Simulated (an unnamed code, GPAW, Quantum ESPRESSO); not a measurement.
# Angle-resolved view of the (211) face of bcc Be (12-atom slab), part 2 of 5

How far below the vacuum do the levels of the (211) face of bcc Be (12-atom slab) lie, and where along the normal do they sit?

unnamed code, Quantum ESPRESSO 7.5 and GPAW 26.7.0; DFT, PBEsol, plane-wave PAW, default files, scalar-relativistic (the session's first sound run).

So far, work function, upper face (eV): step 3 (relaxing the atoms) 4.74.

This is not the structure that Be takes at ambient pressure and room temperature (hexagonal, No. 194); it is a model or a phase of other conditions.

## 4. Bands by layer

The main run: bands along the zone's path, each state's share in the top and middle regions, the DOS and the planar potential.

Contents of input.yaml:

```yaml
crystal:
  lattice:
    - [4.1561320124, 0.0, 0.0]
    - [-5.2896225613, 1.8509823153, 0.0]
    - [0.0, 0.0, 27.2548586945]
  atoms:
    - { symbol: Be, position: [0.5451036713, 0.5451036713, 0.6959815173] }
    - { symbol: Be, position: [0.0442537409, 0.5442537409, 0.6752613796] }
    - { symbol: Be, position: [0.0257797378, 0.0257797378, 0.6261612448] }
    - { symbol: Be, position: [0.5640219723, 0.0640219723, 0.6006009166] }
    - { symbol: Be, position: [0.4166666667, 0.4166666667, 0.556311188] }
    - { symbol: Be, position: [0.0833333332, 0.5833333332, 0.518770396] }
    - { symbol: Be, position: [0.7500000002, 0.7500000002, 0.481229604] }
    - { symbol: Be, position: [0.4166666667, 0.9166666667, 0.443688812] }
    - { symbol: Be, position: [0.269311361, 0.269311361, 0.3993990834] }
    - { symbol: Be, position: [0.8075535956, 0.3075535956, 0.3738387552] }
    - { symbol: Be, position: [0.7890795924, 0.7890795924, 0.3247386204] }
    - { symbol: Be, position: [0.2882296621, 0.7882296621, 0.3040184827] }
kpoints:
  mp_grid: { grid: [26, 26, 1] }
scf:
  occupations: { method: fermi_dirac, width: 0.05 }
  n_extra_bands: 11
hamiltonian:
  xc: pbesol
  pseudopotentials: { kind: paw }
output:
  forces: true
  write_potential: true
  volumetric_format: []
  efg: { contact_densities: true }
  dos:
    projected: true
    de: 0.05
    e_range: [-30, 12]
    method: { smearing: { sigma: 0.15, scheme: gaussian } }
  eigenstates:
    kpoints:
      - [0.5, 0.0, 0.0]
      - [0.45, 0.0, 0.0]
      - [0.4, 0.0, 0.0]
      - [0.35, 0.0, 0.0]
      - [0.3, 0.0, 0.0]
      - [0.25, 0.0, 0.0]
      # [... 28 more points ...]
      - [0.25, -0.25, 0.0]
      - [0.375, -0.375, 0.0]
    e_range: [-8.0, 4.0]
    unfold:
      supercell_matrix: [[1, 0, 0], [0, 1, 0], [0, 0, 1]]
      layers:
        axis: 3
        edges: [0.157256, 0.386619, 0.417399, 0.582601, 0.61338, 0.842743]
```

Launch:

```bash
> dft run input.yaml --threads 4 --pin off --max-ram 12288MiB --backend cpu --events-out ev --progress --plain --runs-dir out
```

Numbers of over 12 decimals in the logs are rounded to 6 here.

Output:

```text
[...]
Crystal: 12 atoms, lattice volume = 209.670 Å³
Basis set: ecut = 420 eV, 4095 PW (Γ), FFT grids on a1+a2, −2a1−a2, a3, exchange–correlation on 30×48×384 points (8 copies of the dense FFT grid, shifted against one another)
Bands: 23, of which v1, the nominal top of the filled ones, is band 12 counted from 1 (11 counted from 0)
Symmetry: 4 space group operations
[...]
k-points: 196 of 676
[...]
SCF iter   1: F=—  HF=-1081.367239 eV  |F-HF|=—  |Δ(HF+E_count)|=         —  Δρ=2.80e-3  dr2=4.79e-2  ethr=1.77e-3  ⟨swp⟩=12.8  Hψ=46565  notcnv=0  defer=311
[...]
SCF iter   7: F=-1081.360649 eV  HF=-1081.360649 eV  |F-HF|=1.22e-8  |Δ(HF+E_count)|=   2.41e-7  Δρ=1.88e-6  dr2=2.32e-8  ethr=4.17e-10  ⟨swp⟩=21.7  Hψ=44420  notcnv=0
SCF 1 converged in 7 iterations: F = -1081.360649 eV  dr2 = 2.32e-8
[...]
SCF converged after 7 iterations
Free energy (F): -1081.360649 eV
[...]
Internal energy: -1081.340923 eV  (E = F + TS)
E sigma→0 (E₀):  -1081.350786 eV
Entropy (-TS):   -0.019725 eV (-1.644 meV/atom)
Fermi energy:    1.038135 eV
[...]
--- Forces (eV/Å), atoms counted from 1 ---
  atom   1  Be     0.01437581    -0.02347560    -0.00924331
  atom   2  Be    -0.01511583     0.02468404     0.02604953
  atom   3  Be    -0.00556078     0.00908072     0.00114770
  atom   4  Be     0.01661527    -0.02713263    -0.01757865
  atom   5  Be    -0.20699161     0.33801589    -0.51227573
  atom   6  Be     0.28428827    -0.46424080     0.32914014
  atom   7  Be    -0.28428827     0.46424080    -0.32914014
  atom   8  Be     0.20699161    -0.33801589     0.51227573
  atom   9  Be    -0.01661527     0.02713263     0.01757865
  atom  10  Be     0.00556078    -0.00908072    -0.00114770
  atom  11  Be     0.01511583    -0.02468404    -0.02604953
  atom  12  Be    -0.01437581     0.02347560     0.00924331
  max |Σ_I F_I| component: 1.14e-16 eV/Å
--- PAW observables at the nuclei: V_zz in 10²¹ V/m², potentials from the cell's mean, atoms counted from 1 ---
  atom   1  Be V_zz =    +0.713383   η = 0.3221   by run symmetry: allowed
            electrostatic potential = -235.698314 V   contact ρ = 236.134606 e/Å³
  atom   2  Be V_zz =    +0.318409   η = 0.3139   by run symmetry: allowed
            electrostatic potential = -236.053522 V   contact ρ = 235.983661 e/Å³
  atom   3  Be V_zz =    -0.056345   η = 0.9126   by run symmetry: allowed
            electrostatic potential = -235.651316 V   contact ρ = 235.842560 e/Å³
  atom   4  Be V_zz =    +0.259591   η = 0.3831   by run symmetry: allowed
            electrostatic potential = -235.179438 V   contact ρ = 235.757942 e/Å³
  atom   5  Be V_zz =    -0.082766   η = 0.4821   by run symmetry: allowed
            electrostatic potential = -235.202519 V   contact ρ = 235.781753 e/Å³
  atom   6  Be V_zz =    +0.136497   η = 0.5268   by run symmetry: allowed
            electrostatic potential = -234.793395 V   contact ρ = 235.650386 e/Å³
  atom   7  Be V_zz =    +0.136497   η = 0.5268   by run symmetry: allowed
            electrostatic potential = -234.793395 V   contact ρ = 235.650386 e/Å³
  atom   8  Be V_zz =    -0.082766   η = 0.4821   by run symmetry: allowed
            electrostatic potential = -235.202519 V   contact ρ = 235.781753 e/Å³
  atom   9  Be V_zz =    +0.259591   η = 0.3831   by run symmetry: allowed
            electrostatic potential = -235.179438 V   contact ρ = 235.757942 e/Å³
  atom  10  Be V_zz =    -0.056345   η = 0.9126   by run symmetry: allowed
            electrostatic potential = -235.651316 V   contact ρ = 235.842560 e/Å³
  atom  11  Be V_zz =    +0.318409   η = 0.3139   by run symmetry: allowed
            electrostatic potential = -236.053522 V   contact ρ = 235.983661 e/Å³
  atom  12  Be V_zz =    +0.713383   η = 0.3221   by run symmetry: allowed
            electrostatic potential = -235.698314 V   contact ρ = 236.134606 e/Å³
--- Band table (eV; the first three rows and the last of 196) ---
  k-point 0: bands = [... 8 lower, -2.5881, -1.5018, -1.2390, 0.0953, 1.1589, 1.4314, 2.1255, 2.3213, ... 7 higher]
  k-point 1: bands = [... 8 lower, -2.5698, -1.5892, -1.1765, -0.0426, 1.3350, 1.4308, 2.2703, 2.4454, ... 7 higher]
  k-point 2: bands = [... 8 lower, -2.4279, -1.7690, -1.0460, -0.3035, 1.4366, 1.6927, 2.6704, 2.7995, ... 7 higher]
  k-point 195: bands = [... 8 lower, -4.2592, -4.2592, -2.0193, -2.0193, 0.5275, 0.5275, 3.1691, 3.1691, ... 7 higher]
```

It took 25 s on 4 threads of Intel Xeon Platinum 8259CL at 2.50GHz (Skylake/Cascade Lake), shared host; peak memory 1.1 GiB.

Numbers from this step:

- free energy: -1081.3606 eV
- energy at zero smearing: -1081.3508 eV
- smearing term TS: 0.01973 eV
- Fermi energy: 1.038 eV
- zero of energy: Fermi level
- share of occupied states in no projected shell: 0.3606 of the occupied states in the window
- DOS at the Fermi level: 2.407 states/eV/cell
- work function, upper face: 4.740 eV
- work function, lower face: 4.740 eV

A(k,E), total over k along the path and E. Zero: Fermi level.

Values in eV⁻¹, 12 rows by 16 columns, each cell a mean:
```
1.28 1.04 0.38 0.79 1.97 0.53 1.64 1.56 0.48 2.16 2.37 1.21 0.30 1.40 1.21 1.12
1.01 1.06 0.96 0.71 1.82 1.26 1.39 0.35 0.78 2.08 0.67 1.51 1.12 1.24 1.26 0.20
1.42 1.18 1.17 1.45 1.59 0.88 0.63 0.53 1.22 2.03 1.13 0.43 1.03 1.31 1.57 0.67
1.62 1.33 0.37 0.28 0.63 0.56 0.82 1.33 0.53 1.91 1.92 1.19 0.52 0.35 0.65 1.44
0.95 1.68 1.21 0.43 0.94 1.56 1.26 0.28 0.79 1.71 1.58 1.36 1.09 0.77 0.43 0.21
1.58 1.63 0.96 1.64 1.52 1.24 3.03 1.15 1.57 1.24 1.76 2.06 1.03 1.58 1.48 0.41
1.64 1.55 0.69 1.21 1.51 1.67 2.30 1.99 1.11 1.03 1.68 2.18 1.47 1.48 1.43 1.74
1.18 1.67 1.64 1.65 1.98 1.74 2.71 0.89 1.68 0.58 1.67 1.84 1.33 1.73 1.70 0.52
2.01 1.39 1.71 1.65 1.47 1.71 1.63 1.06 1.14 0.68 2.01 1.89 1.58 1.80 1.86 1.39
1.66 1.17 1.43 1.34 0.29 0.57 0.90 1.40 1.45 0.67 0.98 1.86 2.27 0.66 0.65 1.37
0.84 1.28 2.04 1.13 0.52 0.93 0.49 1.43 1.13 0.86 0.80 1.11 1.46 0.75 0.87 1.83
0.28 1.43 2.28 0.68 0.61 0.77 0.54 1.42 1.00 0.91 0.26 0.32 0.98 0.55 0.64 1.68
```
Columns: k along the path (Å⁻¹) from 0 to 8.80 (not evenly spaced); rows upwards: E (eV) from -7.7 to 2.24.

A(k,E), top over k along the path and E. Zero: Fermi level.

Values in eV⁻¹, 12 rows by 16 columns, each cell a mean:
```
0.23 0.20 0.09 0.17 0.43 0.14 0.21 0.21 0.12 0.66 0.33 0.17 0.08 0.30 0.27 0.18
0.21 0.28 0.36 0.25 0.46 0.40 0.20 0.06 0.26 0.52 0.13 0.29 0.39 0.38 0.33 0.05
0.35 0.33 0.44 0.51 0.44 0.27 0.16 0.21 0.44 0.55 0.24 0.10 0.35 0.40 0.49 0.27
0.44 0.40 0.13 0.09 0.18 0.18 0.21 0.58 0.17 0.47 0.51 0.29 0.17 0.10 0.20 0.62
0.28 0.53 0.44 0.13 0.26 0.52 0.33 0.10 0.26 0.43 0.45 0.37 0.39 0.23 0.13 0.08
0.48 0.40 0.34 0.58 0.43 0.34 0.95 0.40 0.54 0.32 0.57 0.67 0.35 0.50 0.44 0.16
0.51 0.35 0.16 0.36 0.45 0.46 0.60 0.72 0.31 0.24 0.48 0.51 0.33 0.44 0.46 0.70
0.25 0.36 0.35 0.42 0.50 0.44 0.54 0.18 0.41 0.14 0.34 0.44 0.33 0.46 0.45 0.15
0.47 0.36 0.44 0.41 0.35 0.31 0.33 0.20 0.25 0.16 0.39 0.46 0.41 0.41 0.44 0.29
0.30 0.28 0.37 0.27 0.07 0.13 0.16 0.29 0.33 0.17 0.21 0.38 0.53 0.12 0.15 0.29
0.14 0.32 0.52 0.21 0.11 0.23 0.12 0.38 0.23 0.23 0.14 0.18 0.27 0.16 0.17 0.45
0.04 0.25 0.43 0.16 0.13 0.19 0.10 0.39 0.24 0.24 0.05 0.05 0.23 0.13 0.14 0.43
```
Columns: k along the path (Å⁻¹) from 0 to 8.80 (not evenly spaced); rows upwards: E (eV) from -7.7 to 2.24.

A(k,E), middle over k along the path and E. Zero: Fermi level.

Values in eV⁻¹, 12 rows by 16 columns, each cell a mean:
```
0.64 0.52 0.14 0.33 0.79 0.18 1.00 0.87 0.17 0.59 1.37 0.70 0.10 0.58 0.49 0.56
0.48 0.38 0.18 0.15 0.64 0.29 0.79 0.18 0.16 0.71 0.32 0.73 0.25 0.33 0.42 0.06
0.51 0.41 0.21 0.25 0.45 0.21 0.24 0.07 0.21 0.63 0.50 0.18 0.23 0.30 0.37 0.08
0.45 0.39 0.08 0.06 0.21 0.13 0.29 0.13 0.13 0.65 0.59 0.45 0.13 0.10 0.17 0.13
0.25 0.43 0.24 0.12 0.32 0.36 0.43 0.06 0.18 0.62 0.42 0.44 0.21 0.23 0.13 0.03
0.42 0.55 0.18 0.32 0.48 0.45 0.84 0.27 0.36 0.43 0.42 0.48 0.21 0.41 0.44 0.06
0.44 0.60 0.26 0.39 0.45 0.59 0.71 0.33 0.36 0.38 0.48 0.77 0.61 0.49 0.37 0.23
0.50 0.62 0.68 0.61 0.64 0.53 1.09 0.38 0.65 0.21 0.72 0.73 0.50 0.56 0.57 0.17
0.75 0.53 0.61 0.59 0.57 0.78 0.71 0.48 0.44 0.23 0.87 0.68 0.53 0.68 0.70 0.60
0.76 0.45 0.51 0.53 0.10 0.22 0.41 0.57 0.52 0.24 0.39 0.74 0.81 0.29 0.22 0.54
0.40 0.45 0.71 0.48 0.18 0.34 0.19 0.52 0.45 0.32 0.37 0.54 0.67 0.27 0.36 0.69
0.15 0.64 1.01 0.27 0.21 0.30 0.22 0.47 0.42 0.31 0.11 0.17 0.40 0.20 0.23 0.61
```
Columns: k along the path (Å⁻¹) from 0 to 8.80 (not evenly spaced); rows upwards: E (eV) from -7.7 to 2.24.

Peaks of A(k,E) at the labelled points: for each region the eleven nearest the zero at most, each over 6 % of that point's highest, and the highest may be left out; weight and spread sum the levels within three half widths or 0.3 eV, so near peaks share levels. Peaks of the spectral function, the first 40 of 98 rows:

```
point  weight on  E (eV)  A (1/eV)  weight near the peak  rms spread of levels (eV)
(½,0)      total   -5.08     4.277                     5                      0.298
(½,0)      total   -3.56     1.947                     1                          0
(½,0)      total   -2.92     2.055                     2                       0.26
(½,0)      total    -2.4     1.963                     2                       0.26
(½,0)      total   -1.04     1.942                     2                      0.265
(½,0)      total   -0.52     1.975                     2                      0.265
(½,0)      total    0.36     1.948                     2                      0.287
(½,0)      total    0.92     1.904                     2                      0.287
(½,0)        top   -5.02     0.956                 0.927                      0.247
(½,0)        top   -3.54     0.572                 0.289                          0
(½,0)        top   -2.92     0.806                 0.737                      0.257
(½,0)        top   -2.42     0.628                 0.737                      0.257
(½,0)        top   -1.04     0.496                  0.51                      0.265
(½,0)        top   -0.52     0.505                  0.51                      0.265
(½,0)        top    0.36      0.51                 0.462                      0.283
(½,0)        top    0.92     0.383                 0.462                      0.283
(½,0)     middle   -5.34     1.809                 1.821                      0.207
(½,0)     middle   -3.56     0.615                 0.326                          0
(½,0)     middle   -2.92      0.36                 0.397                      0.247
(½,0)     middle    -2.4     0.501                 0.397                      0.247
(½,0)     middle   -1.04     0.551                 0.549                      0.264
(½,0)     middle   -0.52     0.547                 0.549                      0.264
(½,0)     middle    0.36     0.617                 0.837                      0.273
(½,0)     middle    0.92     0.968                 0.837                      0.273
    Γ      total   -7.06     1.639                     1                          0
    Γ      total      -5      1.81                     1                          0
    Γ      total   -4.22      2.11                     3                      0.272
    Γ      total   -3.66     3.452                     3                      0.272
    Γ      total   -2.48     2.431                     2                      0.131
    Γ      total   -0.94     1.819                     1                          0
    Γ      total    0.36     2.537                     2                      0.136
    Γ      total    1.28     3.986                     3                      0.115
    Γ        top   -7.06     0.347                  0.21                          0
    Γ        top      -5     0.522                 0.299                          0
    Γ        top   -3.66     1.087                 0.767                      0.203
    Γ        top    -2.5      0.68                 0.552                      0.131
    Γ        top   -0.94     0.514                 0.286                          0
    Γ        top    0.36     0.666                 0.511                      0.136
    Γ        top     1.3     0.959                 0.701                      0.114
    Γ     middle   -7.06     0.567                 0.346                          0
```

The DOS has structure finer than the step of the table below, so its rows give means over 0.5 eV, whole bins alone (the curve runs from -13.1 to 4.42 eV). Peaks (eV: height): total -4.67: 3.36, -3.38: 3.26, -2.38: 3.85, 0.33: 2.65, 2.73: 4.24; Be 2s -6.17: 2.10, -4.78: 2.30, -2.88: 1.83, -0.07: 1.07, 2.02: 1.13; Be 2p* -2.38: 2.44, 1.23: 1.85, 2.73: 3.35.

* holds the states left over by the projection beside any projected weight of its own. The DOS by E, zero at the Fermi level; means over each step; values in states/eV/cell:

```
E (eV)   total   Be 2s   Be 2p*
 -12.0       0       0        0
 -11.5  0.0378  0.0374   3.7e-4
 -11.0   0.404   0.400  0.00453
 -10.5   0.789   0.777   0.0120
 -10.0   0.949   0.930   0.0187
  -9.5    1.30    1.27   0.0339
  -9.0    1.34    1.29   0.0432
  -8.5    1.57    1.50   0.0666
  -8.0    1.75    1.66   0.0953
  -7.5    1.78    1.66    0.122
  -7.0    2.10    1.91    0.188
  -6.5    2.29    2.01    0.276
  -6.0    2.32    1.95    0.361
  -5.5    2.35    1.86    0.482
  -5.0    2.85    2.08    0.766
  -4.5    3.28    2.12     1.16
  -4.0    2.82    1.57     1.25
  -3.5    2.99    1.55     1.44
  -3.0    3.28    1.59     1.69
  -2.5    3.65    1.40     2.25
  -2.0    2.85   0.884     1.97
  -1.5    2.19   0.590     1.60
  -1.0    2.03   0.466     1.56
  -0.5    1.90   0.655     1.25
   0.0    2.43    1.01     1.43
   0.5    2.41   0.736     1.68
   1.0    2.12   0.442     1.67
   1.5    2.31   0.786     1.52
   2.0    2.70    1.03     1.67
   2.5    3.61   0.872     2.73
   3.0    3.71   0.816     2.89
   3.5    2.64   0.597     2.04
   4.0    3.04   0.772     2.27
```

This run's widths, added to any smearing of the DOS itself: Gaussian 0.3 eV, Lorentzian 0.05 eV plus 0.05 an eV of depth. Intensity against binding energy, zero at the Fermi level; values in % of the maximum within 13 eV:

```
binding energy (eV)  21.2 eV  100 eV  1486.7 eV  5414.7 eV = 5950 eV
                 -1     1.39    1.20       1.16                 1.16
                  0     36.8    31.5       26.9                 26.5
                  1     54.4    31.3       25.7                 25.3
                  2     78.0    53.4       46.1                 45.6
                  3     96.2    85.5       77.2                 76.5
                  4     86.7    82.6       78.9                 78.5
                  5     88.3    93.2       96.0                 96.2
                  6     74.9    82.3       90.9                 91.5
                  7     66.7    74.4       85.9                 86.7
                  8     55.8    62.1       74.3                 75.3
                  9     43.1    47.1       58.9                 59.8
                 10     30.4    32.3       42.5                 43.3
                 11     12.9    13.6       19.4                 19.9
                 12        -    2.97       3.94                 4.02
                 13        -    1.42       1.80                 1.83
```

Maxima picked by a test of local sharpness, so broad peaks and shoulders can be missing; peaks within 0.45 eV of a curve's cut are left out. Valence peaks, by row:

```
photon energy (eV)  binding energy (eV)  height (% of the maximum within 13 eV)  main shell  its share (%)
              21.2                  4.6                                   97.08       Be 2s           76.3
              21.2                  2.8                                     100       Be 2s          57.88
              21.2                  2.5                                    99.8       Be 2s          51.74
              21.2                 0.25                                   61.76       Be 2s          54.13
               100                  6.2                                   82.67       Be 2s          98.22
               100                 4.65                                     100       Be 2s          95.67
               100                  3.4                                   83.39       Be 2s          92.49
               100                  2.9                                   86.45       Be 2s          91.03
               100                 0.25                                   51.63       Be 2s          89.37
              1487                  6.3                                   92.35       Be 2s          99.88
              1487                 4.75                                     100       Be 2s          99.67
              1487                  2.9                                   77.76       Be 2s          99.19
              1487                 0.25                                   43.54       Be 2s          98.98
              5415                  6.3                                   93.09       Be 2s          99.97
              5415                 4.75                                     100       Be 2s          99.91
              5415                  2.9                                   77.06       Be 2s          99.77
              5415                 0.25                                   42.93       Be 2s           99.7
              5950                  6.3                                   93.12       Be 2s          99.97
              5950                 4.75                                     100       Be 2s          99.92
              5950                  2.9                                   77.03       Be 2s          99.79
              5950                 0.25                                   42.91       Be 2s          99.73
```

The planar mean, electrostatic potential oscillates, so the rows of the table below give means over windows of 1 Å about each position, cut where the curve ends. Its maxima inside the range that stand out by 2 % of the span (Å: eV): 9.5: -3.18, 11.5: -4.70, 12.6: -6.90, 13.6: -7.02, 14.6: -6.90, 15.8: -4.70, 17.7: -3.18. Its minima: 8.5: -11.4, 10.5: -10.6, 12.2: -7.97, 13.1: -8.42, 14.2: -8.42, 15.0: -7.97, 16.8: -10.6, 18.7: -11.4.

From the Fermi level. The planar mean, electrostatic potential by z; means over each step:

```
z (Å)  planar mean, electrostatic potential (eV)
    0                                       4.74
    1                                       4.74
    2                                       4.74
    3                                       4.74
    4                                       4.74
    5                                       4.73
    6                                       4.65
    7                                       3.49
    8                                      -5.35
    9                                      -7.91
   10                                      -7.13
   11                                      -8.13
   12                                      -6.86
   13                                      -7.69
   14                                      -7.72
   15                                      -7.30
   16                                      -6.82
   17                                      -8.81
   18                                      -6.04
   19                                      -8.18
   20                                       2.36
   21                                       4.56
   22                                       4.73
   23                                       4.74
   24                                       4.74
   25                                       4.74
   26                                       4.74
   27                                       4.74
```

[end of part 2 of 5]

[Logs are printed without paths, hosts, clocks, repeated set-up lines and the standing remarks that a program may print on its own settings, such as how far it seeks lower states.]

[Hosts, paths, dates, database ids (printed as entryN), source tags and the programs' standing remarks are cut or masked in the printed files.]

[Maps of the electrostatic potential energy from the unnamed code leave out the sawtooth potential of an applied field or a dipole correction, so their vacuum need not be flat; work functions include it.]
